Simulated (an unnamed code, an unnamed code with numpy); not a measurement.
## RaF2: the band gap under zero-point and thermal motion

Aim: by how much do lattice vibrations shift the gap of RaF2 at 0 K and on heating?

Method: DFT PBEsol, scalar-relativistic, plane waves, PAW, in the unnamed code.

Most raw output is cut from this account.

The database entry behind the starting cell is an old determination (1936), so it need not match the best structure at ambient conditions.

### 1. Starting point

The structure is cubic, space group Fm-3m (No. 225). Conventional cell: a = 6.368 Å, b = 6.368 Å, c = 6.368 Å, α = 90.00°, β = 90.00°, γ = 90.00°. Nearest to Ra lie 8 F at 2.76 Å. Nearest to F lie 4 Ra at 2.76 Å. Farther neighbours and most contacts between anions are not listed.

### 2. The cell as tabulated

The cell keeps its given size, so that the results do not carry the functional's error in volume. Symmetry or small forces leave the ions in place.

input.yaml reads:

```yaml
crystal:
  lattice:
    - [0.0, 3.184, 3.184]
    - [3.184, 0.0, 3.184]
    - [3.184, 3.184, 0.0]
  atoms:
    - { symbol: Ra, position: [0.0, 0.0, 0.0] }
    - { symbol: F, position: [0.25, 0.25, 0.25] }
    - { symbol: F, position: [0.75, 0.75, 0.75] }
kpoints:
  mp_grid: { grid: [6, 6, 6] }
hamiltonian:
  xc: pbesol
scf:
  occupations: { method: gaussian, width: 0.02 }
output:
  forces: true
  stress: true
  eigenvalues: true
  populations: true
```

Started as:

```bash
$ dft run input.yaml --threads 16 --pin off --max-ram 61440MiB --backend cuda --events-out ev --progress --plain --runs-dir out
```

Run time: 2.6 s. Hardware: 1 × NVIDIA GB200 with 16 threads of Arm Neoverse V2, shared host; peak memory 1.1 GiB; 2.3 s of CPU time.

Numbers from this step:

```
free energy                         : -16792.0416 eV
pressure                            : -0.9615 GPa
energy per atom                     : -5597.3472 eV
volume per atom                     : 21.52 Å³/atom
VBM k                               : 0.1667, 0.3333, -0.5
CBM k                               : 0, 0, 0
gap on the ground-state mesh        : 5.969 eV
direct gap on the ground-state mesh : 6.114 eV
```

At this level the gap is 5.97 eV on the k-mesh of the self-consistent run, which can miss the band edges.

### 3. Effective masses

Central differences along 13 directions give the curvature at each extremum. Two step lengths are used, which the caption names.

input.yaml, the sections that differ from step 2:

```yaml
scf:
  occupations: { method: gaussian, width: 0.01 }
  n_extra_bands: 9
output:
  eigenvalues: true
  eigenstates:
    kpoints:
      - [0.0, 0.0, 0.0]
      - [0.0, 0.004053995, 0.004053995]
      - [0.004053995, 0.0, 0.004053995]
      - [0.004053995, 0.004053995, 0.0]
      - [0.002866607, 0.002866607, 0.005733214]
      - [-0.002866607, 0.002866607, 0.0]
      - [0.002866607, 0.005733214, 0.002866607]
      - [-0.002866607, 0.0, 0.002866607]
      [... 98 more points cut here ...]
checkpoint:
  read: start.run
  write: ck
  compress: false
  write_wavefunctions: false
  write_every: 100000
# crystal, kpoints, hamiltonian: as in step 2
```

Elapsed: 1.6 s, on 1 × NVIDIA GB200 with 16 threads; peak memory 1.1 GiB; 2.5 s of CPU time.

Numbers from this step:

```
free energy                     : -16792.0417 eV
gap                             : 5.941 eV
least direct gap at the extrema : 6.114 eV
```

Principal masses from central differences at 0.008 and 0.03 1/Å; none where several bands meet, where no mass tensor could be fitted or where the gap at the point is too small for a parabola. Band extrema:

```csv
band,point,k1,k2,k3,valleys in the zone,degeneracy,E - E_VBM (eV),direct gap there (eV),m1 (m_e),m2 (m_e),m3 (m_e),DOS mass of one valley (m_e),conductivity mass (m_e),non-parabolicity (1/eV)
conduction,"(0,0,0)",0,0,0,1,1,5.941,6.114,0.412,0.412,0.412,0.412,0.412,-
valence,"(0,0.24,-0.24)",0,0.2441,-0.2441,12,1,0,8.042,2.44,3.02,7.57,3.82,3.43,-
```

Cartesian directions of the cell. Directional masses, by row:

```csv
band,point,branch from the edge,offset from the edge (eV),m along 100 (m_e),m along 010 (m_e),m along 001 (m_e),m along 110 (m_e),m along 101 (m_e),m along 011 (m_e),m along 111 (m_e)
conduction,"(0,0,0)",1,0,0.412,0.412,0.412,0.412,0.412,0.412,0.412
valence,"(0,0.24,-0.24)",1,0,3.02,3.69,3.69,3.32,3.32,7.58,5.04
```

The refined gap is 5.941 eV, 28 meV under the value on the ground-state mesh, which misses an extremum. Spin–orbit coupling is left out, and with these heavy atoms it can move the edges and change the masses.

### 4. Zone-centre phonons and dielectric response

Polar scattering is set by the two dielectric constants and the longitudinal optical modes, which linear response at the zone centre gives.

input.yaml, the sections that differ from step 3:

```yaml
scf:
  occupations: { method: fixed }
output:
  eigenvalues: true
phonons:
  method: dfpt
  dielectric: true
  rigid_motions: translations
# crystal, kpoints, hamiltonian: as in step 3
# checkpoint: removed
```

Elapsed: 4 s, on 1 × NVIDIA GB200 with 16 threads; peak memory 1.8 GiB; 16 s of CPU time.

This step gave:

```yaml
free_energy: -16792.0416 eV
vbm_k: 0.1667, 0.3333, -0.1667
point_group: m-3m
```

ε∞:

```
2.43 0.00 0.00
0.00 2.43 0.00
0.00 0.00 2.43
```

ε₀ (ions relaxed, fixed cell):

```
8.91 0.00 0.00
0.00 8.91 0.00
0.00 0.00 8.91
```

Born charge (rows field, columns displacement) (e), principal values of the symmetric part by kind of site:

```csv
atom,atoms with these values,low,middle,high,mean
Ra1,1,2.64,2.64,2.64,2.64
F2,2,-1.32,-1.32,-1.32,-1.32
```

In full for F2:

```
-1.32  0.00  0.00
 0.00 -1.32  0.00
 0.00  0.00 -1.32
```

Transverse modes. Lines of the infrared spectrum (strongest = 100):

| position (cm⁻¹) | label | IR intensity ((D/A)^2/amu), degenerate modes summed, relative |
| --- | --- | --- |
| 159 | T1u | 100 |
| 221 | T2g | 0.0 |

No LO-TO term; unit eigenvectors of the mass-weighted matrix. Modes at Γ, with each element's share of the kinetic energy:

```
mode  frequency (cm⁻¹)  symmetry  Ra %  F %
   1               0.0       T1u    86   14
   2               0.0       T1u    86   14
   3               0.0       T1u    86   14
   4             158.7       T1u    14   86
   5             158.7       T1u    14   86
   6             158.7       T1u    14   86
   7             221.3       T2g     0  100
   8             221.3       T2g     0  100
   9             221.3       T2g     0  100
```

Displacements in mode 4 (158.7 cm⁻¹), the largest set to 1:
```
Ra1  0.00  0.03 -0.17
F2   0.00 -0.15  1.00
F3   0.00 -0.15  1.00
```

Displacements in mode 8 (221.3 cm⁻¹), the largest set to 1:
```
Ra1  0.00  0.00  0.00
F2   0.00  0.66 -1.00
F3   0.00 -0.66  1.00
```

The ions raise the dielectric constant from 2.43 to 8.91, as means over the axes. At Γ itself the modes leave out the LO-TO term; with it the longitudinal polar modes lie above their transverse partners.

### 5. Reference at rest, 3 atoms

The undisplaced cell with the same mesh and settings, so that errors cancel in the differences.

input.yaml, the sections that differ from step 4:

```yaml
scf:
  occupations: { method: gaussian, width: 0.01 }
  n_extra_bands: 9
output:
  eigenvalues: true
  eigenstates:
    kpoints:
      - [0.0, -0.244142346, 0.244142346]
      - [-0.244142346, 0.0, 0.244142346]
      - [-0.244142346, 0.244142346, 0.0]
      - [-0.244142346, -0.488284692, -0.244142346]
      - [-0.244142346, -0.244142346, -0.488284692]
      - [-0.488284692, -0.244142346, -0.244142346]
      - [0.0, 0.0, 0.0]
checkpoint:
  read: start.run
  write: ck
  compress: false
  write_wavefunctions: false
  write_every: 100000
# crystal, kpoints, hamiltonian: as in step 4
# phonons: removed
```

It took 1.6 s on 1 × NVIDIA GB200 with 16 threads; peak memory 1.1 GiB; 2.1 s of CPU time.

This step gave:

```yaml
free_energy: -16792.0417 eV
vbm_k: 0.1667, 0.3333, -0.5
```

From the run's Fermi level; bands 1 to 17 are filled. Levels at the listed points:

| k1 | k2 | k3 | band 15 (eV) | band 16 (eV) | band 17 (eV) | band 18 (eV) | band 19 (eV) | band 20 (eV) |
| --- | --- | --- | --- | --- | --- | --- | --- | --- |
| 0 | -0.2441 | 0.2441 | -3.564 | -3.219 | -2.956 | 5.086 | 6.473 | 6.528 |
| -0.2441 | 0 | 0.2441 | -3.564 | -3.219 | -2.956 | 5.086 | 6.473 | 6.528 |
| -0.2441 | 0.2441 | 0 | -3.564 | -3.219 | -2.956 | 5.086 | 6.473 | 6.528 |
| -0.2441 | -0.4883 | -0.2441 | -3.564 | -3.219 | -2.956 | 5.086 | 6.473 | 6.528 |
| -0.2441 | -0.2441 | -0.4883 | -3.564 | -3.219 | -2.956 | 5.086 | 6.473 | 6.528 |
| -0.4883 | -0.2441 | -0.2441 | -3.564 | -3.219 | -2.956 | 5.086 | 6.473 | 6.528 |
| 0 | 0 | 0 | -3.129 | -3.129 | -3.129 | 2.984 | 6.755 | 6.755 |

### 6. Frozen phonon, mode 7, mode frequency 221.27 cm⁻¹

The atoms are displaced along one zone-centre mode by its zero-point amplitude, in both senses: the odd part gives the linear coupling, the even part the shift of the gap.

input.yaml, the sections that differ from step 5:

```yaml
crystal:
  lattice:
    - [0.0, 3.184, 3.184]
    - [3.184, 0.0, 3.184]
    - [3.184, 3.184, 0.0]
  atoms:
    - { symbol: Ra, position: [0.0, 0.0, 0.0] }
    - { symbol: F, position: [0.2597800127, 0.2479624559, 0.2519599802] }
    - { symbol: F, position: [0.7402199873, 0.7520375441, 0.7480400198] }
scf:
  occupations: { method: gaussian, width: 0.01 }
  n_extra_bands: 9
  convergence: { dr2_threshold: 1.0e-10 }
# kpoints, hamiltonian, output: as in step 5
# checkpoint: removed
```

The job ended after 2 s (1 × NVIDIA GB200 with 16 threads; peak memory 1.1 GiB; 3.6 s of CPU time).

This step gave:

```
free energy                         : -16792.0348 eV
energy per atom                     : -5597.3449 eV
VBM k                               : -0.5, 0.3333, 0.3333
gap on the ground-state mesh        : 5.933 eV
direct gap on the ground-state mesh : 6.043 eV
```

From the run's Fermi level; bands 1 to 17 are filled. Levels at the listed points:

| k1 | k2 | k3 | band 15 (eV) | band 16 (eV) | band 17 (eV) | band 18 (eV) | band 19 (eV) | band 20 (eV) |
| --- | --- | --- | --- | --- | --- | --- | --- | --- |
| 0 | -0.2441 | 0.2441 | -3.581 | -3.228 | -2.964 | 5.067 | 6.456 | 6.506 |
| -0.2441 | 0 | 0.2441 | -3.555 | -3.292 | -2.961 | 5.022 | 6.259 | 6.583 |
| -0.2441 | 0.2441 | 0 | -3.564 | -3.27 | -2.962 | 5.038 | 6.324 | 6.557 |
| -0.2441 | -0.4883 | -0.2441 | -3.593 | -3.165 | -2.971 | 5.119 | 6.444 | 6.661 |
| -0.2441 | -0.2441 | -0.4883 | -3.589 | -3.187 | -2.969 | 5.102 | 6.465 | 6.589 |
| -0.4883 | -0.2441 | -0.2441 | -3.576 | -3.228 | -2.967 | 5.073 | 6.453 | 6.511 |
| 0 | 0 | 0 | -3.201 | -3.138 | -3.077 | 2.966 | 6.734 | 6.74 |

### 7. Frozen phonon, mode 7, mode frequency 221.27 cm⁻¹ (run 2)

Edit input.yaml of step 6 so:

```diff
@@ -7,4 +7,4 @@
     - { symbol: Ra, position: [0.0, 0.0, 0.0] }
-    - { symbol: F, position: [0.2597800127, 0.2479624559, 0.2519599802] }
-    - { symbol: F, position: [0.7402199873, 0.7520375441, 0.7480400198] }
+    - { symbol: F, position: [0.2402199873, 0.2520375441, 0.2480400198] }
+    - { symbol: F, position: [0.7597800127, 0.7479624559, 0.7519599802] }
 kpoints:
```

Run time: 1.8 s. Hardware: 1 × NVIDIA GB200 with 16 threads; peak memory 1.1 GiB; 3.6 s of CPU time.

### 8. Frozen phonon, mode 4, mode frequency 158.72 cm⁻¹

input.yaml, the sections that differ from step 7:

```yaml
crystal:
  lattice:
    - [0.0, 3.184, 3.184]
    - [3.184, 0.0, 3.184]
    - [3.184, 3.184, 0.0]
  atoms:
    - { symbol: Ra, position: [-0.001081526, -0.0014716515, 0.0014716515] }
    - { symbol: F, position: [0.2564322343, 0.2587547899, 0.2412452101] }
    - { symbol: F, position: [0.7564322343, 0.7587547899, 0.7412452101] }
# kpoints, hamiltonian, scf, output: as in step 7
```

Elapsed: 2.3 s, on 1 × NVIDIA GB200 with 16 threads; peak memory 1.1 GiB.

From the run's Fermi level; bands 1 to 17 are filled. Levels at the listed points:

```csv
k1,k2,k3,band 15 (eV),band 16 (eV),band 17 (eV),band 18 (eV),band 19 (eV),band 20 (eV)
0,-0.2441,0.2441,-3.562,-3.218,-2.956,5.087,6.468,6.538
-0.2441,0,0.2441,-3.561,-3.217,-2.956,5.087,6.465,6.54
-0.2441,0.2441,0,-3.552,-3.218,-2.96,5.083,6.478,6.531
-0.2441,-0.4883,-0.2441,-3.561,-3.217,-2.956,5.087,6.465,6.54
-0.2441,-0.2441,-0.4883,-3.552,-3.218,-2.96,5.083,6.478,6.531
-0.4883,-0.2441,-0.2441,-3.56,-3.215,-2.956,5.088,6.463,6.542
0,0,0,-3.135,-3.131,-3.131,2.983,6.756,6.767
```

### 9. Frozen phonon, mode 4, mode frequency 158.72 cm⁻¹ (run 2)

input.yaml, the sections that differ from step 8:

```yaml
crystal:
  lattice:
    - [0.0, 3.184, 3.184]
    - [3.184, 0.0, 3.184]
    - [3.184, 3.184, 0.0]
  atoms:
    - { symbol: Ra, position: [0.001081526, 0.0014716515, -0.0014716515] }
    - { symbol: F, position: [0.2435677657, 0.2412452101, 0.2587547899] }
    - { symbol: F, position: [0.7435677657, 0.7412452101, 0.7587547899] }
# kpoints, hamiltonian, scf, output: as in step 8
```

The job ended after 2.3 s (1 × NVIDIA GB200 with 16 threads; peak memory 1.1 GiB; 3.1 s of CPU time).

From the run's Fermi level; bands 1 to 17 are filled. Levels at the listed points:

(Unchanged from step 8.)

### 10. Shifts by mode

The pairs of runs are combined mode by mode.

This step: DFT PBEsol, scalar-relativistic, plane waves, PAW (unnamed code with numpy post-processing).

This step gave:

| Item | Value |
| --- | --- |
| zero-point shift from zone-centre modes | -25.1 meV |

D: r.m.s. linear shift or splitting per unit displacement, normalised to the mass of the cell; one member of each degenerate set; blank for odd modes whose small values are second-order splittings. Frozen modes, by row:

| mode | symmetry | frequency (cm⁻¹) | degeneracy | \|D\| at the valence edge (eV/Å) | \|D\| at the conduction edge (eV/Å) | gap shift at the zero-point amplitude, one mode (meV) | frequency from the energy (cm⁻¹) |
| --- | --- | --- | --- | --- | --- | --- | --- |
| 7 | T2g | 221.3 | 3 | 0.221 | 0 | -8.55 | 221.4 |
| 4 | T1u | 158.7 | 3 | - | - | 0.19 | 158.9 |

Zone-centre optical modes alone, quadratic order. Table of gap shift by temperature:

```
temperature (K)  gap shift (meV)
              0            -25.1
            100            -27.2
            200            -37.6
            300            -51.2
            400            -65.8
```

### 11. Phonons, q mesh 2×2×2

This step: DFT PBEsol, scalar-relativistic, plane waves, PAW (unnamed code).

input.yaml reads:

```yaml
crystal:
  lattice:
    - [0.0, 3.184, 3.184]
    - [3.184, 0.0, 3.184]
    - [3.184, 3.184, 0.0]
  atoms:
    - { symbol: Ra, position: [0.0, 0.0, 0.0] }
    - { symbol: F, position: [0.25, 0.25, 0.25] }
    - { symbol: F, position: [0.75, 0.75, 0.75] }
kpoints:
  mp_grid: { grid: [6, 6, 6] }
hamiltonian:
  xc: pbesol
scf:
  occupations: { method: fixed }
output:
  eigenvalues: true
phonons:
  method: dfpt
  qmesh: [2, 2, 2]
  temperatures: { t_max: 400, t_step: 50 }
  qpath:
    path:
      - [[0.0, 0.0, 0.0], [0.5, 0.0, 0.5], [0.5, 0.25, 0.75], [0.375, 0.375, 0.75], [0.0, 0.0, 0.0], [0.5, 0.5, 0.5], [0.625, 0.25, 0.625], [0.5, 0.25, 0.75], [0.5, 0.5, 0.5], [0.375, 0.375, 0.75]]
      - [[0.625, 0.25, 0.625], [0.5, 0.0, 0.5]]
    npoints: 10
```

Wall time 4.1 s (1 × NVIDIA GB200 with 16 threads); peak memory 1.7 GiB.

Numbers from this step:

* free energy: -16792.0416 eV
* energy per atom: -5597.3472 eV
* VBM k: 0.1667, 0.3333, -0.5
* ε static absent: rigid_motions_undeclared
* lowest frequency on the path: 0 cm⁻¹
* zero-point energy: 0.08821 eV/cell
* unstable on mesh: no
* share of imaginary modes in the plain interpolation between solved wavevectors: 0
* highest frequency, solved or plainly interpolated: 303.7 cm⁻¹
* mean frequency: 158.1 cm⁻¹
* phonon gap: 115, 136.1 cm⁻¹, widest gap in the spectrum
* Debye temperature (second moment): 321 K, from the second moment of the spectrum
* log mean frequency: 139.3 cm⁻¹
* gap on the ground-state mesh: 5.969 eV

LO-TO term included. The phonon branches at the labelled points (cm⁻¹):

| point | branch 1 | branch 2 | branch 3 | branch 4 | branch 5 | branch 6 | branch 7 | branch 8 | branch 9 |
| --- | --- | --- | --- | --- | --- | --- | --- | --- | --- |
| Γ | 0 | 0 | 0 | 159 | 159 | 221 | 221 | 221 | 304 |
| halfway | 52 | 52 | 83 | 156 | 156 | 185 | 213 | 213 | 299 |
| X | 69 | 69 | 116 | 136 | 163 | 163 | 200 | 200 | 296 |
| halfway | 71 | 76 | 109 | 137 | 163 | 171 | 197 | 215 | 283 |
| W | 73 | 94 | 94 | 137 | 163 | 186 | 186 | 242 | 257 |
| halfway | 69 | 87 | 101 | 138 | 163 | 180 | 195 | 230 | 267 |
| K | 66 | 86 | 103 | 139 | 165 | 177 | 202 | 219 | 272 |
| halfway | 48 | 58 | 83 | 152 | 185 | 193 | 206 | 217 | 280 |
| Γ | 0 | 0 | 0 | 159 | 159 | 221 | 221 | 221 | 304 |
| halfway | 41 | 41 | 76 | 172 | 172 | 206 | 206 | 209 | 287 |
| L | 50 | 50 | 108 | 173 | 173 | 196 | 201 | 201 | 269 |
| halfway | 58 | 72 | 104 | 157 | 170 | 181 | 202 | 228 | 261 |
| U | 66 | 86 | 103 | 139 | 165 | 177 | 202 | 219 | 272 |
| halfway | 69 | 87 | 101 | 138 | 163 | 180 | 195 | 230 | 267 |
| W | 73 | 94 | 94 | 137 | 163 | 186 | 186 | 242 | 257 |
| halfway | 61 | 75 | 103 | 153 | 168 | 182 | 199 | 232 | 259 |
| L | 50 | 50 | 108 | 173 | 173 | 196 | 201 | 201 | 269 |
| halfway | 58 | 72 | 104 | 157 | 170 | 181 | 202 | 228 | 261 |
| K | 66 | 86 | 103 | 139 | 165 | 177 | 202 | 219 | 272 |
| jump to U | 66 | 86 | 103 | 139 | 165 | 177 | 202 | 219 | 272 |
| halfway | 68 | 74 | 112 | 136 | 163 | 167 | 201 | 206 | 289 |
| X | 69 | 69 | 116 | 136 | 163 | 163 | 200 | 200 | 296 |

Tetrahedra on 18 18 18, mean over bins of 5 cm⁻¹. Table of phonon density of states by wavenumber; read off at these points:

```csv
wavenumber (cm⁻¹),phonon density of states (1/cm⁻¹/cell)
2,2.0e-5
18,0.0013
32,0.00633
48,0.0276
58,0.0589
68,0.0685
72,0.0377
88,0.0268
102,0.0641
118,1.1e-4
132,0
148,0.0300
158,0.0488
162,0.0872
172,0.0716
188,0.0343
202,0.0929
218,0.0713
232,0.0220
248,0
258,0.0211
272,0.0240
288,0.0197
302,0.00323
```

On this path the spectrum ends at 304 cm⁻¹ (at Γ). No branch goes imaginary on this path.

### 12. The crystal at rest, 24 atoms

System of this step: RaF2. Symmetry: Fm-3m, No. 225, cubic system. The conventional cell has a = 6.368 Å, b = 6.368 Å, c = 6.368 Å, α = 90.00°, β = 90.00°, γ = 90.00°. Nearest to Ra lie 8 F at 2.76 Å. F has 4 Ra at 2.76 Å nearest. Farther neighbours and most contacts between anions are not listed.

input.yaml reads:

```yaml
crystal:
  lattice:
    - [0.0, 6.368, 6.368]
    - [6.368, 0.0, 6.368]
    - [6.368, 6.368, 0.0]
  atoms:
    - { symbol: Ra, position: [0.0, 0.0, 0.0] }
    - { symbol: Ra, position: [0.5, 0.0, 0.0] }
    - { symbol: Ra, position: [0.0, 0.5, 0.0] }
    - { symbol: Ra, position: [0.5, 0.5, 0.0] }
    - { symbol: Ra, position: [0.0, 0.0, 0.5] }
    - { symbol: Ra, position: [0.5, 0.0, 0.5] }
    - { symbol: Ra, position: [0.0, 0.5, 0.5] }
    - { symbol: Ra, position: [0.5, 0.5, 0.5] }
    - { symbol: F, position: [0.125, 0.125, 0.125] }
    - { symbol: F, position: [0.625, 0.125, 0.125] }
    - { symbol: F, position: [0.125, 0.625, 0.125] }
    - { symbol: F, position: [0.625, 0.625, 0.125] }
    - { symbol: F, position: [0.125, 0.125, 0.625] }
    - { symbol: F, position: [0.625, 0.125, 0.625] }
    - { symbol: F, position: [0.125, 0.625, 0.625] }
    - { symbol: F, position: [0.625, 0.625, 0.625] }
    - { symbol: F, position: [0.375, 0.375, 0.375] }
    - { symbol: F, position: [0.875, 0.375, 0.375] }
    - { symbol: F, position: [0.375, 0.875, 0.375] }
    - { symbol: F, position: [0.875, 0.875, 0.375] }
    - { symbol: F, position: [0.375, 0.375, 0.875] }
    - { symbol: F, position: [0.875, 0.375, 0.875] }
    - { symbol: F, position: [0.375, 0.875, 0.875] }
    - { symbol: F, position: [0.875, 0.875, 0.875] }
kpoints:
  mp_grid: { grid: [2, 2, 2] }
hamiltonian:
  xc: pbesol
scf:
  occupations: { method: gaussian, width: 0.01 }
  n_extra_bands: 8
output:
  stress: true
  eigenvalues: true
  eigenstates:
    kpoints:
      - [0.0, 0.511715308, 0.488284692]
      - [0.511715308, 0.0, 0.488284692]
      - [0.511715308, 0.488284692, 0.0]
      - [0.0, 0.0, 0.0]
```

It took 1.9 s on 1 × NVIDIA GB200 with 16 threads; peak memory 1.9 GiB; 3.6 s of CPU time.

The run ends at a pressure of -0.96 GPa.

(Continued in part 2 of 2.)

[Launcher and loader lines and one remark on files are left out of these logs.]

[Logs are printed without paths, hosts, clocks, repeated set-up lines and the standing remarks that a program may print on its own settings, such as how far it seeks lower states.]

[Hosts, paths, dates, database ids (printed as entryN), source tags and the programs' standing remarks are cut or masked in the printed files.]
